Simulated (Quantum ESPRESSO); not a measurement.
# Bands by layer and vacuum level of monolayer T-MgI2, part 2 of 7

How far below the vacuum do the levels of monolayer T-MgI2 lie, and where along the normal do they sit?

Quantum ESPRESSO 7.5; DFT, PBEsol, plane waves, ultrasoft GBRV pseudopotentials, scalar-relativistic (the session's first sound run).

So far: Set-up; Projected DOS and spectra.

## 3. Relaxation

System of this step: MgI2. The cell holds 3 atoms: 2 I and 1 Mg. Its edges and angles: a = 4.140 Å, b = 4.140 Å, c = 18.440 Å, α = 90.0°, β = 90.0°, γ = 120.0°. It derives from MgI2. How the cell was made: sheets cut from a layered crystal; 1 sheet. Regions: L1, 1 atom (1 I); L2, 1 atom (1 Mg); L3, 1 atom (1 I). Vacuum lies along c.

Levels and vacuum steps follow bond lengths, so the atoms are relaxed first. A dispersion term is on.

relax.in reads:

```
&control
  calculation = 'vc-relax'
  prefix = 'pes'
  outdir = './tmp'
  pseudo_dir = './pp'
  tprnfor = .true.
  nstep = 45
  forc_conv_thr = 0.00117
/
&system
  ibrav = 0
  nat = 3
  ntyp = 2
  ecutwfc = 40.0
  ecutrho = 200.0
  occupations = 'smearing'
  nbnd = 20
  smearing = 'fd'
  degauss = 0.00147
  vdw_corr = 'dft-d3'
  dftd3_version = 4
/
&electrons
  conv_thr = 1.8e-08
  mixing_beta = 0.3
  electron_maxstep = 120
  mixing_mode = 'local-TF'
/
&ions
/
&cell
  cell_dofree = '2Dxy'
/
ATOMIC_SPECIES
I 126.9045 i_pbesol_v1.uspp.F.UPF
Mg 24.3050 mg_pbesol_v1.4.uspp.F.UPF
CELL_PARAMETERS angstrom
 4.140000000 0.000000000 0.000000000
 -2.070000000 3.585345172 0.000000000
 0.000000000 0.000000000 18.440000000
ATOMIC_POSITIONS crystal
I 0.333333333 0.666666667 0.593275488
Mg 0.000000000 0.000000000 0.500000000
I 0.666666667 0.333333333 0.406724512
K_POINTS automatic
6 6 1 0 0 0
```

Command:

```console
$ OMP_NUM_THREADS=1 mpirun -n 4 pw.x -nk 4 -in relax.in > relax.out
```

The program printed:

```text
[banner, memory and clock lines left out]
Program PWSCF v.7.5 starts

          URL

     Message from routine setup:
     using ibrav=0 with symmetry is DISCOURAGED, use correct ibrav instead

     G-vector sticks info

     bravais-lattice index     =            0
     lattice parameter (alat)  =       7.8235  a.u.
     unit-cell volume          =    1847.0933 (a.u.)^3
     number of atoms/cell      =            3
     number of atomic types    =            2
     number of electrons       =        24.00
     number of Kohn-Sham states=           20
     kinetic-energy cutoff     =      40.0000  Ry
     charge density cutoff     =     200.0000  Ry
     scf convergence threshold =      1.8E-08
     mixing beta               =       0.3000
     number of iterations used =            8  local-TF  mixing
     energy convergence thresh.=      1.0E-04
     force convergence thresh. =      1.2E-03
     press convergence thresh. =      5.0E-01
     Exchange-correlation= SLA  PW   PSX  PSC
                           (   1   4  10   8   0   0   0)
     nstep                     =           45

     celldm(1)=   7.823466  celldm(2)=   0.000000  celldm(3)=   0.000000
     celldm(4)=   0.000000  celldm(5)=   0.000000  celldm(6)=   0.000000

     crystal axes: (cart. coord. in units of alat)
               a(1) = (   1.000000   0.000000   0.000000 )
               a(2) = (  -0.500000   0.866025   0.000000 )
               a(3) = (   0.000000   0.000000   4.454106 )

     reciprocal axes: (cart. coord. in units 2 pi/alat)
               b(1) = (  1.000000  0.577350 -0.000000 )
               b(2) = (  0.000000  1.154701  0.000000 )
               b(3) = (  0.000000 -0.000000  0.224512 )

     PseudoPot. # 1 for I  read from file:
     ./pp/i_pbesol_v1.uspp.F.UPF
     Pseudo is Ultrasoft + core correction, Zval =  7.0
     Generated by new atomic code, or converted to UPF format
     Using radial grid of  893 points,  6 beta functions with:
                l(1) =   0
                l(2) =   0
                l(3) =   1
                l(4) =   1
                l(5) =   2
                l(6) =   2
     Q(r) pseudized with  8 coefficients,  rinner =    1.500   1.500   1.500
                                                       1.500   1.500

     PseudoPot. # 2 for Mg read from file:
     ./pp/mg_pbesol_v1.4.uspp.F.UPF
     Pseudo is Ultrasoft, Zval = 10.0
     Generated by new atomic code, or converted to UPF format
     Using radial grid of  821 points,  7 beta functions with:
                l(1) =   0
                l(2) =   0
                l(3) =   0
                l(4) =   1
                l(5) =   1
                l(6) =   2
                l(7) =   2
     Q(r) pseudized with  8 coefficients,  rinner =    1.200   1.200   1.200
                                                       1.200   1.200

     atomic species   valence    mass     pseudopotential
     I                 7.00   126.90450     I ( 1.00)
     Mg               10.00    24.30500     Mg( 1.00)

     12 Sym. Ops., with inversion, found

   Cartesian axes

     site n.     atom                  positions (alat units)
         1        I      tau(   1) = (  -0.0000000   0.5773503   2.6425121  )
         2        Mg     tau(   2) = (   0.0000000   0.0000000   2.2270531  )
         3        I      tau(   3) = (   0.5000000   0.2886751   1.8115942  )

     DFT-D3 Dispersion Correction (3-body terms):
       Reference C6 values for interpolation:

         atom   Coordination number   C6
         Mg         0.000          1366.75
         Mg         0.963           902.54
         Mg         1.950           351.12
         I          0.000           703.93
         I          0.997           717.00

       Values used:

         atom   Coordination number  R0_AB[au]  C6      C8
         I          3.544            3.532    717.00  65856.01
         Mg         5.889            3.292    351.12  31436.69
         I          3.544            3.532    717.00  65856.01

         Molecular C6 ( Ry / a.u.^6 ) =      5164.80

     number of k points=     7  Fermi-Dirac smearing, width (Ry)=  0.0015
                       cart. coord. in units 2pi/alat
        k(    1) = (   0.0000000   0.0000000   0.0000000), wk =   0.0555556
        k(    2) = (   0.0000000   0.1924501   0.0000000), wk =   0.3333333
        k(    3) = (   0.0000000   0.3849002   0.0000000), wk =   0.3333333
        k(    4) = (   0.0000000  -0.5773503   0.0000000), wk =   0.1666667
        k(    5) = (   0.1666667   0.2886751   0.0000000), wk =   0.3333333
        k(    6) = (   0.1666667   0.4811252   0.0000000), wk =   0.6666667
        k(    7) = (   0.3333333   0.5773503   0.0000000), wk =   0.1111111

     Dense  grid:    88387 G-vectors     FFT dimensions: (  36,  36, 160)

     Smooth grid:    63213 G-vectors     FFT dimensions: (  32,  32, 144)

     Check: negative core charge=   -0.000002

     Initial potential from superposition of free atoms

     starting charge      23.6996, renormalised to      24.0000

     negative rho (up, down):  4.279E-04 0.000E+00
     Starting wfcs are   13 randomized atomic wfcs +    7 random wfcs

     per-process dynamical memory:    71.9 Mb

     Self-consistent Calculation

     iteration #  1     ecut=    40.00 Ry     beta= 0.30
     Davidson diagonalization with overlap
     ethr =  1.00E-02,  avg # of iterations =  8.1

     Threshold (ethr) on eigenvalues was too large:
     Diagonalizing with lowered threshold

     Davidson diagonalization with overlap
     ethr =  2.81E-04,  avg # of iterations =  3.1

     negative rho (up, down):  1.890E-04 0.000E+00

     total energy              =    -255.67097300 Ry
     estimated scf accuracy    <       0.06756843 Ry

     iteration #  2     ecut=    40.00 Ry     beta= 0.30
     Davidson diagonalization with overlap
     ethr =  2.82E-04,  avg # of iterations =  1.0

     negative rho (up, down):  3.546E-06 0.000E+00

     total energy              =    -255.64114344 Ry
     estimated scf accuracy    <       0.04717898 Ry

     iteration #  3     ecut=    40.00 Ry     beta= 0.30
     Davidson diagonalization with overlap
     ethr =  1.97E-04,  avg # of iterations =  3.7

     negative rho (up, down):  1.413E-07 0.000E+00

     total energy              =    -255.64727306 Ry
     estimated scf accuracy    <       0.00340267 Ry

     iteration #  4     ecut=    40.00 Ry     beta= 0.30
     Davidson diagonalization with overlap
     ethr =  1.42E-05,  avg # of iterations =  4.1

     negative rho (up, down):  3.313E-08 0.000E+00

     total energy              =    -255.64740300 Ry
[...]
Q(r) pseudized with  8 coefficients,  rinner =    1.200   1.200   1.200
                                                       1.200   1.200

     atomic species   valence    mass     pseudopotential
     I                 7.00   126.90450     I ( 1.00)
     Mg               10.00    24.30500     Mg( 1.00)

     12 Sym. Ops., with inversion, found

   Cartesian axes

     site n.     atom                  positions (alat units)
         1        I      tau(   1) = (  -0.0000000   0.5695536   2.6312114  )
         2        Mg     tau(   2) = (   0.0000000  -0.0000000   2.2270531  )
         3        I      tau(   3) = (   0.4932479   0.2847768   1.8228949  )

     DFT-D3 Dispersion Correction (3-body terms):
       Reference C6 values for interpolation:

         atom   Coordination number   C6
         Mg         0.000          1366.75
         Mg         0.963           902.54
         Mg         1.950           351.12
         I          0.000           703.93
         I          0.997           717.00

       Values used:

         atom   Coordination number  R0_AB[au]  C6      C8
         I          3.769            3.532    717.00  65856.01
         Mg         6.055            3.292    351.12  31436.69
         I          3.769            3.532    717.00  65856.01

         Molecular C6 ( Ry / a.u.^6 ) =      5164.80

     number of k points=     7  Fermi-Dirac smearing, width (Ry)=  0.0015
                       cart. coord. in units 2pi/alat
        k(    1) = (   0.0000000   0.0000000   0.0000000), wk =   0.0555556
        k(    2) = (   0.0000000   0.1950845   0.0000000), wk =   0.3333333
        k(    3) = (   0.0000000   0.3901691   0.0000000), wk =   0.3333333
        k(    4) = (  -0.0000000  -0.5852536   0.0000000), wk =   0.1666667
        k(    5) = (   0.1689482   0.2926268   0.0000000), wk =   0.3333333
        k(    6) = (   0.1689482   0.4877114   0.0000000), wk =   0.6666667
        k(    7) = (   0.3378963   0.5852536   0.0000000), wk =   0.1111111

     Dense  grid:    85867 G-vectors     FFT dimensions: (  36,  36, 160)

     Smooth grid:    61449 G-vectors     FFT dimensions: (  32,  32, 144)

     Check: negative core charge=   -0.000002

     Initial potential from superposition of free atoms

     starting charge      23.6996, renormalised to      24.0000

[...]
Starting wfcs are   13 randomized atomic wfcs +    7 random wfcs

     per-process dynamical memory:    71.8 Mb

     Self-consistent Calculation

[...]
c_bands:  1 eigenvalues not converged
[...]
total energy              =    -255.64964446 Ry
[...]
iteration #  8     ecut=    40.00 Ry     beta= 0.30
     Davidson diagonalization with overlap
     ethr =  1.02E-08,  avg # of iterations =  2.0

[...]
total energy              =    -255.64964435 Ry
     estimated scf accuracy    <       0.00000077 Ry

     iteration #  9     ecut=    40.00 Ry     beta= 0.30
     Davidson diagonalization with overlap
     ethr =  3.22E-09,  avg # of iterations =  2.0

[...]
total energy              =    -255.64964438 Ry
     estimated scf accuracy    <       0.00000042 Ry

     iteration # 10     ecut=    40.00 Ry     beta= 0.30
     Davidson diagonalization with overlap
     ethr =  1.76E-09,  avg # of iterations =  2.0

     negative rho (up, down):  1.100E-04 0.000E+00

     total energy              =    -255.64964444 Ry
     estimated scf accuracy    <       0.00000003 Ry

     iteration # 11     ecut=    40.00 Ry     beta= 0.30
     Davidson diagonalization with overlap
     ethr =  1.41E-10,  avg # of iterations =  3.4

     negative rho (up, down):  8.301E-05 0.000E+00

     total energy              =    -255.64964445 Ry
     estimated scf accuracy    <       0.00000002 Ry

     iteration # 12     ecut=    40.00 Ry     beta= 0.30
     Davidson diagonalization with overlap
     ethr =  8.82E-11,  avg # of iterations =  2.0

     negative rho (up, down):  8.125E-05 0.000E+00

     total energy              =    -255.64964446 Ry
     estimated scf accuracy    <          2.5E-09 Ry

     iteration # 13     ecut=    40.00 Ry     beta= 0.30
     Davidson diagonalization with overlap
     ethr =  1.03E-11,  avg # of iterations =  3.4

     negative rho (up, down):  7.870E-05 0.000E+00

     total energy              =    -255.64964446 Ry
     estimated scf accuracy    <          4.6E-10 Ry

     iteration # 14     ecut=    40.00 Ry     beta= 0.30
     Davidson diagonalization with overlap
     ethr =  1.92E-12,  avg # of iterations =  1.1

     negative rho (up, down):  7.728E-05 0.000E+00

     total energy              =    -255.64964446 Ry
     estimated scf accuracy    <          2.1E-10 Ry

     iteration # 15     ecut=    40.00 Ry     beta= 0.30
     Davidson diagonalization with overlap
     ethr =  8.66E-13,  avg # of iterations =  2.0

     negative rho (up, down):  7.602E-05 0.000E+00

     End of self-consistent calculation

          k = 0.0000 0.0000 0.0000 (  7685 PWs)   bands (ev):

[...]
3.9646   4.0936   4.0936   5.2645

          k = 0.0000 0.1951 0.0000 (  7671 PWs)   bands (ev):

[...]
3.8040   4.3273   4.5656   4.9209

          k = 0.0000 0.3902 0.0000 (  7664 PWs)   bands (ev):

[...]
4.1793   4.8596   4.9120   5.2427

          k =-0.0000-0.5853 0.0000 (  7682 PWs)   bands (ev):

   -77.4390 -44.3962 -44.3952 -44.3917 -14.0439 -13.8886  -6.4182  -5.8042
    -4.2181  -3.9181  -3.5213  -3.1962   0.9220   2.6717   2.7613   3.7696
     4.7836   5.6668   5.7160   6.0866

          k = 0.1689 0.2926 0.0000 (  7656 PWs)   bands (ev):

   -77.4390 -44.3956 -44.3951 -44.3918 -14.3823 -13.9925  -5.7442  -4.9194
    -4.4954  -3.5720  -3.5077  -3.1915   2.2150   3.2200   3.3842   4.0502
     4.2368   4.4993   4.6483   4.7980

          k = 0.1689 0.4877 0.0000 (  7694 PWs)   bands (ev):

   -77.4390 -44.3960 -44.3954 -44.3917 -14.0610 -13.8755  -6.1516  -5.5626
    -4.6296  -4.2349  -3.6846  -3.3536   1.6360   3.2496   3.6526   3.9705
     4.4646   5.1303   5.7551   6.0138

          k = 0.3379 0.5853 0.0000 (  7710 PWs)   bands (ev):

   -77.4390 -44.3958 -44.3958 -44.3917 -13.8913 -13.8913  -5.9967  -5.3221
    -5.3221  -4.8146  -3.5803  -3.5803   1.7461   3.6415   3.6415   5.3584
     5.4077   5.7510   5.7510   6.0722

     the Fermi energy is    -1.5815 ev

!    total energy              =    -255.64964447 Ry
     estimated scf accuracy    <          2.2E-11 Ry
     smearing contrib. (-TS)   =       0.00000000 Ry
     internal energy E=F+TS    =    -255.64964447 Ry

     The total energy is F=E-TS. E is the sum of the following terms:
     one-electron contribution =    -552.42014184 Ry
     hartree contribution      =     274.85621289 Ry
     xc contribution           =    -112.47116984 Ry
     ewald contribution        =     134.42874395 Ry
     DFT-D3 Dispersion         =      -0.04328963 Ry

     convergence has been achieved in  15 iterations

     negative rho (up, down):  7.602E-05 0.000E+00

     Forces acting on atoms (cartesian axes, Ry/au):

     atom    1 type  1   force =    -0.00000000    0.00000000    0.00031478
     atom    2 type  2   force =    -0.00000000    0.00000000    0.00000000
     atom    3 type  1   force =     0.00000000   -0.00000000   -0.00031478

     Total force =     0.000445     Total SCF correction =     0.000009

     Computing stress (Cartesian axis) and pressure

     negative rho (up, down):  7.602E-05 0.000E+00
          total   stress  (Ry/bohr**3)                   (kbar)     P=       -0.22
  -0.00000268   0.00000000   0.00000000           -0.39        0.00        0.00
   0.00000000  -0.00000268   0.00000000            0.00       -0.39        0.00
  -0.00000000  -0.00000000   0.00000086           -0.00       -0.00        0.13

     XML data file, charge density, pseudopotentials, collected wavefunctions

                                        0.00s GPU  (     825 calls)
```

Wall time 2 min (4 MPI ranks of Arm Neoverse V2, shared host); 8.1 min of CPU time.

The steps of the relaxation:

```csv
step,energy less that of the first step (eV),largest force (eV/Å),volume (Å³)
1,0.0000,0.3138,273.71
2,-0.0057,0.2780,273.17
3,-0.0114,0.2380,272.56
4,-0.0185,0.1763,271.60
5,-0.0257,0.0781,270.09
6,-0.0284,0.0359,268.30
7,-0.0285,0.0308,268.26
8,-0.0287,0.0263,268.13
9,-0.0289,0.0220,267.91
10,-0.0291,0.0178,267.59
11,-0.0294,0.0131,267.10
12,-0.0297,0.0071,266.37
13,-0.0298,0.0081,266.37
```

```csv
cell as run,before,after,change
a (Å),4.140,4.084,-1.4 %
b (Å),4.140,4.084,-1.4 %
```

The atoms that moved most (Å, along periodic axes as changes of fractional coordinates times the final cell, across vacuum about the mean position):

```csv
atom,dx,dy,dz,length
I1,0.000,0.000,-0.047,0.047
I3,0.000,0.000,0.047,0.047
```

The relaxed structure:

```xyz
3
Lattice="4.0841 0.0000 0.0000 -2.0420 3.5369 0.0000 0.0000 0.0000 18.4400" Properties=species:S:1:pos:R:3
I     0.0000    2.3580   10.8932
Mg    0.0000    0.0000    9.2200
I     2.0420    1.1790    7.5468
```

This step gave:

```
free energy       : -3478.2906 eV
Fermi energy      : -1.581 eV
pressure          : -0.022 GPa
gap on the k-mesh : 3.596 eV
```

The relaxation ends with a largest force of 0.0081 eV/Å.

(Part 2 of 7 ends here.)

[Logs are printed without paths, hosts, clocks, repeated set-up lines and the standing remarks that a program may print on its own settings, such as how far it seeks lower states.]

[Hosts, paths, dates, database ids (printed as entryN), source tags and the programs' standing remarks are cut or masked in the printed files.]

[Maps of the electrostatic potential energy from the unnamed code leave out the sawtooth potential of an applied field or a dipole correction, so their vacuum need not be flat; work functions include it.]
